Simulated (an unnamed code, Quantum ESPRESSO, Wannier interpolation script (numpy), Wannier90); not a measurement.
# TaW: spin Hall conductivity from Wannier functions

Wanted: a Wannier model of TaW with spin–orbit coupling and its spin Hall conductivity.

Method: PBE, plane waves, spinors with spin–orbit coupling; Wannier interpolation on the unnamed code's states.

## 1. Starting point

It takes space group Cmmm (No. 65, orthorhombic). Conventional cell: a = 3.228 Å, b = 4.614 Å, c = 4.521 Å, α = 90.00°, β = 90.00°, γ = 90.00°. Nearest to Ta lie 4 W at 2.78 Å and 4 Ta at 2.82 Å. Nearest to W lie 4 Ta at 2.78 Å and 4 W at 2.82 Å. Farther neighbours are not listed.

The cell is taken from the Materials Project. The cell comes from a database of computed structures and need not be a phase that has been made.

## 2. Self-consistent run

Without spin–orbit coupling the spin Hall conductivity of a non-magnetic crystal vanishes, so the run uses two-component states. It also sets the energy scale for the windows of the Wannier step. A path through the zone is solved too, as a test for the model.

The input, input.yaml:

```yaml
crystal:
  lattice:
    - [1.61412879, -2.3070255, 0.0]
    - [1.61412879, 2.3070255, 0.0]
    - [0.0, 0.0, 4.52139841]
  atoms:
    - { symbol: Ta, position: [0.0, 0.0, 0.0] }
    - { symbol: W, position: [0.5, 0.5, 0.5] }
kpoints:
  mp_grid: { grid: [8, 8, 5] }
  band_path:
    path:
      - [0.0, 0.0, 0.0]
      - [-0.5, 0.5, 0.0]
      - [-0.3723803206, 0.6276196794, 0.0]
      - [0.3723803206, 0.3723803206, 0.0]
      - [0.0, 0.0, 0.0]
      - [0.0, 0.0, 0.5]
    npoints: 15
scf:
  occupations: { method: fermi_dirac, width: 0.05 }
  n_extra_bands: 27
  max_iter: 120
hamiltonian:
  xc: pbe
magnetization:
  noncollinear: true
  spin_orbit: true
output:
  write_bands: true
  eigenvalues: true
checkpoint:
  write: ck
```

Run with:

```console
dft run input.yaml --threads 2 --pin off --max-ram 6144MiB --backend cpu --events-out ev --progress --plain --runs-dir out
```

Numbers of over 12 decimals in the logs are rounded to 6 here.

Log:

```text
scf.n_extra_bands = 27 over 27 filled bands (N_el = 27.0): the run solves 54 bands
Engine: dft, aarch64-unknown-linux-gnu
Pseudopotentials: kind: paw_fr
Pseudopotential: Ta, paw_fr, valence charge 13, recommended cutoff 420 eV (normal), Ta.paw#standard-fr
Pseudopotential: W, paw_fr, valence charge 14, recommended cutoff 420 eV (normal), W.paw#standard-fr
Functional definition: PBE
  parameter kappa = 0.804
  parameter beta = 0.066725
  exchange = pbe_x(kappa = kappa, mu = beta*pi^2/3)
  correlation = pbe_c(beta = beta)
non-collinear run that drives no moment, with spin-orbit: no starting moment large enough to seed its density (crystal.atoms[].spin), no starting occupations that ask for one, no magnetisation constraint and no magnetic field, so the semilocal B_xc is pinned to zero
Crystal: 2 atoms, lattice volume = 33.674 Å³
Basis set: ecut = 420 eV, 649 PW (Γ)
Bands: 54, of which v1, the nominal top of the filled ones, is band 27 counted from 1 (26 counted from 0)
Symmetry: 8 space group operations + 8 with time reversal
Magnetic group: BNS 65.482 (UNI 580), of the structure as read, at distance tolerance 3.2e-5 Å
k-points: 63 of 320
Projection manifold: j_resolved (fully-relativistic pseudo-atomic orbitals)
Non-local potential: Ta, projectors of the file, l = 0: 3, l = 1: 4, l = 2: 4, l = 3: 2
Non-local potential: W, projectors of the file, l = 0: 3, l = 1: 4, l = 2: 4, l = 3: 2
PAW form: soft (Blöchl's): semilocal exchange-correlation on the pseudo side does not see the compensation charge
PAW one-centre angular grid: Ta, 590 points (default); XC on 64 Gauss nodes
PAW one-centre angular grid: W, 590 points (default); XC on 64 Gauss nodes
Initial density: superposition of atomic densities (chi_scale 0.1, normalization cell, long waves kept (reshape's long-wave potential 0.00 eV rms))
Initial wavefunctions: pseudopotential atomic-orbital guess
Functional: x = pbe(κ = 0.804, μ = 0.219515), c = pbe(β = 0.066725)
SCF iter   1: F=—  HF=-20367.483824 eV  |F-HF|=—  |Δ(HF+E_count)|=         —  Δρ=1.38e-1  dr2=2.08e1  dr2_m=0.00e0 (ungated)  ethr=3.10e-3  |M|=0.00e0 ∫|m|=0.00e0 μB  |m|>n=0.0e0 m-floor=0.0e0 τ_xc=0.0e0  β_m=0.30  ⟨swp⟩=5.4  Hψ=7529  notcnv=0  defer=540
preconditioner: auto → none  [metal: Δε(μ)=0.026 eV  Ē_g=13.006 eV  σ=0.050 eV  W_gap=0.13  n_scr=6 (ndim 8)  ℏωp=21.2 eV  f_vac=0.000  D(μ)=1.26/eV (n_scr^D=6)  sad-step TF]
SCF iter   2: F=—  HF=-20365.245028 eV  |F-HF|=—  |Δ(HF+E_count)|=    2.24e0  Δρ=7.48e-2  dr2=5.65e0  dr2_m=0.00e0 (ungated)  ethr=3.10e-3  |M|=0.00e0 ∫|m|=0.00e0 μB  |m|>n=0.0e0 m-floor=0.0e0 τ_xc=0.0e0  β_m=0.46  ⟨swp⟩=2.0  Hψ=2282  notcnv=0  defer=1210
SCF iter   3: F=—  HF=-20364.411767 eV  |F-HF|=—  |Δ(HF+E_count)|=   8.33e-1  Δρ=1.32e-2  dr2=4.16e-2  dr2_m=0.00e0 (ungated)  ethr=3.10e-3  |M|=0.00e0 ∫|m|=0.00e0 μB  |m|>n=0.0e0 m-floor=0.0e0 τ_xc=0.0e0  β_m=0.50  ⟨swp⟩=2.9  Hψ=2482  notcnv=0  defer=1216
SCF iter   4: F=—  HF=-20364.418453 eV  |F-HF|=—  |Δ(HF+E_count)|=   6.69e-3  Δρ=5.40e-3  dr2=3.85e-3  dr2_m=0.00e0 (ungated)  ethr=1.54e-4  |M|=0.00e0 ∫|m|=0.00e0 μB  |m|>n=0.0e0 m-floor=0.0e0 τ_xc=0.0e0  β_m=0.61  ⟨swp⟩=2.1  Hψ=1953  notcnv=0  defer=1226
SCF iter   5: F=—  HF=-20364.421236 eV  |F-HF|=—  |Δ(HF+E_count)|=   2.78e-3  Δρ=6.81e-4  dr2=1.28e-4  dr2_m=0.00e0 (ungated)  ethr=1.43e-5  |M|=0.00e0 ∫|m|=0.00e0 μB  |m|>n=0.0e0 m-floor=0.0e0 τ_xc=0.0e0  β_m=0.63  ⟨swp⟩=2.4  Hψ=1776  notcnv=0  defer=1226
SCF iter   6: F=—  HF=-20364.421273 eV  |F-HF|=—  |Δ(HF+E_count)|=   3.68e-5  Δρ=1.37e-4  dr2=2.66e-6  dr2_m=0.00e0 (ungated)  ethr=4.73e-7  |M|=0.00e0 ∫|m|=0.00e0 μB  |m|>n=0.0e0 m-floor=0.0e0 τ_xc=0.0e0  β_m=0.68  ⟨swp⟩=2.1  Hψ=1440  notcnv=0  defer=1226
SCF iter   7: F=—  HF=-20364.421269 eV  |F-HF|=—  |Δ(HF+E_count)|=   3.88e-6  Δρ=3.44e-5  dr2=8.98e-7  dr2_m=0.00e0 (ungated)  ethr=9.84e-9  |M|=0.00e0 ∫|m|=0.00e0 μB  |m|>n=0.0e0 m-floor=0.0e0 τ_xc=0.0e0  β_m=0.64  ⟨swp⟩=2.0  Hψ=2082  notcnv=0  defer=1226
SCF iter   8: F=-20364.421269 eV  HF=-20364.421269 eV  |F-HF|=2.78e-8  |Δ(HF+E_count)|=   1.15e-7  Δρ=7.31e-6  dr2=3.20e-8  dr2_m=0.00e0 (ungated)  ethr=3.70e-10  |M|=0.00e0 ∫|m|=0.00e0 μB  |m|>n=0.0e0 m-floor=0.0e0 τ_xc=0.0e0  ⟨swp⟩=8.8  Hψ=9029  notcnv=0
SCF 1 converged in 8 iterations: F = -20364.421269 eV  dr2 = 3.20e-8
  greatest PAW one-centre occupation: 1.000 electrons in one spin orbital (limit 2), on the W atom at site 1 (counted from 0), in its partial waves of l = 0
NSCF: frozen V_eff on 76 k-points
SCF converged after 8 iterations
Magnetization: |M| = 0.0000 μB,  M = (+0.0000, +0.0000, +0.0000) μB
Absolute magnetization: 0.0000 μB (∫|m|)
  site 0: m = (+0.0000, +0.0000, +0.0000) μB, |m| = 0.0000 μB  (R = 1.15 Å)
  site 1: m = (+0.0000, +0.0000, +0.0000) μB, |m| = 0.0000 μB  (R = 1.15 Å)
Free energy (F): -20364.421269 eV
Harris-Foulkes:  -20364.421269 eV  (|F-HF|=2.78e-8)
Internal energy: -20364.410827 eV  (E = F + TS)
E sigma→0 (E₀):  -20364.416048 eV
Entropy (-TS):   -0.010441 eV (-5.221 meV/atom)
Fermi energy:    20.323000 eV
--- Per-component energies (eV) ---
  E_band       = -190.818218
  E_kinetic    = 816.061606
  E_local      = -1154.273829  (includes V_loc(G=0)·N_el)
  E_nonlocal   = 8.042408
  E_hartree    = 409.441191
  E_xc         = -484.910842
  E_vxc        = -442.716147  (∫ρ·V_xc dr)
  E_paw        = -16999.657354  (= ΣΔE_a)
  E_vpaw       = -236.813152  (= ΣTr[D̂ρ^β])
  E_aug_tail   = 0.000082  (compensation charges beyond the density's cutoff)
  E_ewald      = -2959.114090
  E_smearing   = -0.010441  (= −TS)
  E_closure    = 0.000000  (closes the sum)
  Σ components = -20364.421269   (vs F -20364.421269, Δ=0.00e0)
--- Band table (eV; the first three rows and the last of 63) ---
  k-point 0: bands = [... 23 lower, 20.1132, 20.3072, 20.3072, 20.7974, 20.7974, 21.8826, 21.8826, 23.1571, ... 23 higher]
  k-point 1: bands = [... 23 lower, 20.1902, 20.3211, 20.3211, 20.8052, 20.8052, 20.8468, 20.8468, 22.9795, ... 23 higher]
  k-point 2: bands = [... 23 lower, 19.5120, 19.7936, 19.7936, 20.2334, 20.2334, 21.9188, 21.9188, 22.4714, ... 23 higher]
  k-point 62: bands = [... 23 lower, 18.6476, 19.7862, 19.7862, 21.3726, 21.3726, 22.0177, 22.0177, 22.7161, ... 23 higher]
```

Elapsed: 32 s, on 2 threads of Arm Neoverse N1, shared host; peak memory 0.52 GiB.

Reading the cycles: dr2 is the Hartree energy of the density residual (eV), the measure of convergence; HF is the Harris–Foulkes estimate of the energy, which meets the free energy F at convergence.

This step gave:

- Fermi energy: 20.32 eV

The run, held to time reversal, converged; its Fermi energy lies at 20.32 eV on this program's zero.

## 3. Overlaps and projections

The dense sums are done on a tight-binding model made from this coarse mesh. The frozen window covers the Fermi energy, where the model has to be best; the outer window reaches high to give the trial orbitals states to project on.

Trial orbitals: Ta 6s, Ta 6p, Ta 5d, W 6s, W 6p and W 5d (36 spinor functions). The windows are counted from the Fermi energy of the run before: outer to 37.9 eV above it, frozen to 3.0 eV.

input.yaml, the sections that differ from step 2:

```yaml
kpoints:
  mp_grid: { grid: [8, 8, 5] }
checkpoint:
  read: ck
output:
  wannier:
    kmesh: [5, 5, 3]
    projections:
      - { species: Ta, l: s, shell: 6 }
      - { species: Ta, l: p, shell: 6 }
      - { species: Ta, l: d, shell: 5 }
      - { species: W, l: s, shell: 6 }
      - { species: W, l: p, shell: 6 }
      - { species: W, l: d, shell: 5 }
    seedname: w
    disentanglement: { window: [11.75, 58.2], frozen_window: [11.75, 23.32] }
# crystal, scf, hamiltonian, magnetization: as in step 2
```

Log:

```text
Ta: the file doesn't list 6p, so it is added from the neutral free atom; the dataset's partial waves leave at most 8.4e-4 of an orbital's norm unspanned inside its sphere
W: the file doesn't list 6p, so it is added from the neutral free atom; the dataset's partial waves leave at most 4.2e-4 of an orbital's norm unspanned inside its sphere
[...]
Crystal: 2 atoms, lattice volume = 33.674 Å³
Basis set: ecut = 420 eV, 649 PW (Γ)
Bands: 54, of which v1, the nominal top of the filled ones, is band 27 counted from 1 (26 counted from 0)
Symmetry: 8 space group operations + 8 with time reversal
[...]
k-points: 63 of 320
Projection manifold: j_resolved (fully-relativistic pseudo-atomic orbitals)
[...]
Stability of the state it starts from, as read at its close in the noncollinear treatment: not read negative (Ritz values of 1 − χ₀K, real part plus size of imaginary part, from 0.97 to 1.1, by its mixing steps under the symmetry group of the SCF that read it)
[...]
iter 1 solved again at ethr=1.32e-7 eV; its pass at ethr=3.10e-3 eV (dr2=3.57e-5 eV) is discarded
[...]
SCF iter   2: F=-20364.421269 eV  HF=-20364.421269 eV  |F-HF|=4.01e-8  |Δ(HF+E_count)|=   4.67e-7  Δρ=6.97e-6  dr2=4.42e-8  dr2_m=0.00e0 (ungated)  ethr=1.21e-10  |M|=0.00e0 ∫|m|=0.00e0 μB  |m|>n=0.0e0 m-floor=0.0e0 τ_xc=0.0e0  ⟨swp⟩=6.2  Hψ=5775  notcnv=0
SCF 1 converged in 2 iterations: F = -20364.421269 eV  dr2 = 4.42e-8
[...]
NSCF: frozen V_eff on 21 k-points
the Wannier pass solved 21 of the 75 points of its mesh, and has the states at the others by symmetry: states obtained by the crystal's operations at points that were solved too leave a residual of 5.23e-13 eV (read by the count's bands and the next), within 1.11e-5 eV
[...]
SCF converged after 2 iterations
Magnetization: |M| = 0.0000 μB,  M = (+0.0000, +0.0000, +0.0000) μB
Absolute magnetization: 0.0000 μB (∫|m|)
  site 0: m = (+0.0000, +0.0000, +0.0000) μB, |m| = 0.0000 μB  (R = 1.15 Å)
  site 1: m = (+0.0000, +0.0000, +0.0000) μB, |m| = 0.0000 μB  (R = 1.15 Å)
Free energy (F): -20364.421269 eV
[...]
Internal energy: -20364.410827 eV  (E = F + TS)
E sigma→0 (E₀):  -20364.416048 eV
Entropy (-TS):   -0.010442 eV (-5.221 meV/atom)
Fermi energy:    20.322986 eV
[...]
--- Band table (eV; the first three rows and the last of 63) ---
  k-point 0: bands = [... 23 lower, 20.1132, 20.3072, 20.3072, 20.7973, 20.7973, 21.8826, 21.8826, 23.1572, ... 23 higher]
  k-point 1: bands = [... 23 lower, 20.1902, 20.3210, 20.3210, 20.8052, 20.8052, 20.8468, 20.8468, 22.9796, ... 23 higher]
  k-point 2: bands = [... 23 lower, 19.5120, 19.7935, 19.7935, 20.2333, 20.2333, 21.9189, 21.9189, 22.4716, ... 23 higher]
  k-point 62: bands = [... 23 lower, 18.6476, 19.7863, 19.7863, 21.3727, 21.3727, 22.0177, 22.0177, 22.7161, ... 23 higher]
```

The job ended after 80 s (2 threads; peak memory 0.78 GiB).

The run wrote the overlaps, projections and energies for the next step.

(Continued in part 2 of 2.)

[Logs and program files are shortened in this print: banners, set-up blocks, solver, clock and traceback lines can be left out without a mark of their own.]

[Logs are printed without paths, hosts, clocks, repeated set-up lines and the standing remarks that a program may print on its own settings, such as how far it seeks lower states.]

[Hosts, paths, dates, database ids (printed as entryN), source tags and the programs' standing remarks are cut or masked in the printed files.]

[Where a cell is said to come from a database of computed structures, the database is the Materials Project.]

[Lattice constants of own cells that a recipe calls measured were typed without a cited source.]

[This study's Quantum ESPRESSO runs used version 7.5.]
